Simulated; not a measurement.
# Second-order optical response of CdS (Hawleyite)

Aim: the second-order susceptibility of CdS (Hawleyite), which has no centre of inversion.

Main program and level: unnamed code; DFT, PBE, plane-wave PAW, default files, scalar-relativistic, independent-particle optical response without local fields.

Report form: the programs' logs are mostly left out.

**1. The structure**

Symmetry: F-43m, No. 216, cubic system. Conventional cell: a = 5.833 Å, b = 5.833 Å, c = 5.833 Å, α = 90.00°, β = 90.00°, γ = 90.00°. Nearest to Cd lie 4 S at 2.53 Å. Nearest to S lie 4 Cd at 2.53 Å. Farther neighbours and most contacts between anions are not listed.

**2. Ground state and bands**

The self-consistent density comes first; it also tells whether there is a gap, which decides the occupations and the need for a Drude term.

This step: DFT, PBE, plane-wave PAW, default files, scalar-relativistic, ground state.

The input, input.yaml:

```yaml
crystal:
  lattice:
    - [0.0, 2.9165, 2.9165]
    - [2.9165, 0.0, 2.9165]
    - [2.9165, 2.9165, 0.0]
  atoms:
    - { symbol: Cd, position: [0.0, 0.0, 0.0] }
    - { symbol: S, position: [0.75, 0.75, 0.75] }
kpoints:
  mp_grid: { grid: [7, 7, 7] }
  band_path:
    path:
      - [[0.0, 0.0, 0.0], [0.5, 0.0, 0.5], [0.5, 0.25, 0.75], [0.375, 0.375, 0.75], [0.0, 0.0, 0.0], [0.5, 0.5, 0.5], [0.625, 0.25, 0.625], [0.5, 0.25, 0.75], [0.5, 0.5, 0.5], [0.375, 0.375, 0.75]]
      - [[0.625, 0.25, 0.625], [0.5, 0.0, 0.5]]
    npoints: 6
scf:
  occupations: { method: fermi_dirac, width: 0.05 }
  n_extra_bands: 6
hamiltonian:
  xc: pbe
  pseudopotentials: { kind: paw }
output:
  forces: true
  stress: true
  populations: true
  write_bands: true
  write_density: true
  write_potential: true
  elf: true
  volumetric_format: npy
```

On the command line:

```bash
$ dft run input.yaml --threads 4 --pin off --max-ram 8192MiB --backend cpu --events-out ev --progress --plain --runs-dir out
```

The job ended after 1.5 s (4 threads of Arm Neoverse V2, shared host; peak memory 0.32 GiB).

This step gave:

| Item | Value |
| --- | --- |
| free energy | -9157.8073 eV |
| Fermi energy | 7.517 eV |
| gap by band count | 1.145 eV |
| electrons | 26 |
| symmetry operations | 24 |
| pressure | 2.850 GPa |
| volume | 49.62 Å³ |
| gap on the path | 1.145 eV |
| least direct gap on the path | 1.145 eV |

There is a gap, 1.15 eV on the path. The cell is left with a pressure of 2.8 GPa, as it stands unrelaxed at this level.

**3. Spectrum**

With the density converged, the vertical transitions are summed over the zone.

This step: DFT, PBE, plane-wave PAW, default files, scalar-relativistic, independent-particle optical response without local fields.

input.yaml, the sections that differ from step 2:

```yaml
kpoints:
  mp_grid: { grid: [7, 7, 7] }
scf:
  occupations: { method: fixed }
output:
  optics:
    e_range: [0, 22]
    de: 0.05
    sigma: 0.1
    nscf_kmesh: { grid: [10, 10, 10] }
    bands: { spectra_wanted_up_to: 22 }
# crystal, hamiltonian: as in step 2
```

It took 7.5 s on 4 threads; peak memory 0.69 GiB; 28 s of CPU time.

Numbers from this step:

| Property | Result |
| --- | --- |
| electronic dielectric constant ε∞, mean over x, y and z (by symmetry where fewer were run) | 6.508 |
| absorption onset, first axis (α over 10⁴ cm⁻¹, or the direct gap if that lies higher) | 1.186 eV |
| main peak of Im epsilon, first axis | 5.722 eV |
| centre of weight of the strongest loss peak in the window | 15.87 eV |
| photocurrent from vertical transitions in a film 500 nm thick on a perfect mirror (two passes), AM1.5G, no front reflection, all carriers collected | 40.07 mA/cm² |
| least direct gap on the mesh | 1.145 eV |
| bands summed | 41 |
| spectra valid up to | 34.26 eV |
| program's estimate of the k-sum error in Im epsilon | 0.09 % |
| electrons in the f-sum | 14.24 |

The Im ε, any direction has structure finer than the step of the table below, so its rows give means over 0.5 eV, whole bins alone (the curve runs from 0 to 22 eV). Peaks (eV: height): 3.85: 5.76, 5.70: 10.3, 7.00: 9.06, 7.65: 8.52.

Table of Im ε, any direction by photon energy; means over each step:

| photon energy (eV) | Im ε, any direction |
| --- | --- |
| 0.5 | 0 |
| 1.0 | 0.136 |
| 1.5 | 1.19 |
| 2.0 | 1.57 |
| 2.5 | 1.83 |
| 3.0 | 2.25 |
| 3.5 | 3.47 |
| 4.0 | 5.39 |
| 4.5 | 4.54 |
| 5.0 | 4.34 |
| 5.5 | 7.66 |
| 6.0 | 8.77 |
| 6.5 | 6.82 |
| 7.0 | 7.60 |
| 7.5 | 7.69 |
| 8.0 | 6.43 |
| 8.5 | 3.67 |
| 9.0 | 2.52 |
| 9.5 | 1.99 |
| 10.0 | 1.60 |
| 10.5 | 1.67 |
| 11.0 | 1.66 |
| 11.5 | 1.76 |
| 12.0 | 1.21 |
| 12.5 | 1.19 |
| 13.0 | 0.906 |
| 13.5 | 0.795 |
| 14.0 | 1.02 |
| 14.5 | 1.10 |
| 15.0 | 0.710 |
| 15.5 | 0.621 |
| 16.0 | 0.639 |
| 16.5 | 0.531 |
| 17.0 | 0.514 |
| 17.5 | 0.562 |
| 18.0 | 0.382 |
| 18.5 | 0.320 |
| 19.0 | 0.464 |
| 19.5 | 0.652 |
| 20.0 | 0.597 |
| 20.5 | 0.484 |
| 21.0 | 0.403 |
| 21.5 | 0.320 |

**4. Second-order susceptibility**

Perturbation theory gives the static χ(2) as a third derivative of the energy, with local fields and without empty bands; it vanishes with a centre of inversion.

This step: DFT, PBE, plane-wave PAW, default files, scalar-relativistic, static second-order response by perturbation theory.

input.yaml, the sections that differ from step 3:

```yaml
dielectric:
  raman: true
# crystal, kpoints, scf, hamiltonian: as in step 3
# output: removed
```

Elapsed: 79 s, on 4 threads; peak memory 1 GiB; 5.1 min of CPU time.

Read-outs, printed or worked out from the files:

```
largest chi(2) component at low energy : 41.45 pm/V
```

Static second-order susceptibility; symmetry ties some of these components together. Chi2, by row:

| component | χ(2) (pm/V) | d (pm/V) |
| --- | --- | --- |
| xyz | -41.45 | -20.73 |

**5. Outcome**

| Quantity | Value |
| --- | --- |
| gap on the path | 1.15 eV |
| least direct gap on the path | 1.15 eV |
| electronic dielectric constant ε∞, mean over x, y and z (by symmetry where fewer were run) (independent particles) | 6.51 |
| absorption onset, first axis (α over 10⁴ cm⁻¹, or the direct gap if that lies higher) | 1.19 eV |
| main peak of Im epsilon, first axis | 5.72 eV |
| centre of weight of the strongest loss peak in the window, first axis | 15.9 eV |
| photocurrent from vertical transitions in a film 500 nm thick on a perfect mirror (two passes), AM1.5G, no front reflection, all carriers collected | 40.1 mA/cm² |
| largest chi(2) component at low energy (second-order susceptibility) | 41.5 pm/V |

In words: The largest component at low energy is 41.5 pm/V. In the base spectrum excitons and phonon-assisted transitions are missing, and so are local fields; PBE gaps are as a rule too small, which pulls the onset down and ε∞ up. In the base run ε includes the program's bounded estimate of what the bands above those summed add.

[Logs are printed without paths, hosts, clocks, repeated set-up lines and the standing remarks that a program may print on its own settings, such as how far it seeks lower states.]

[Hosts, paths, dates, database ids (printed as entryN), source tags and the programs' standing remarks are cut or masked in the printed files.]
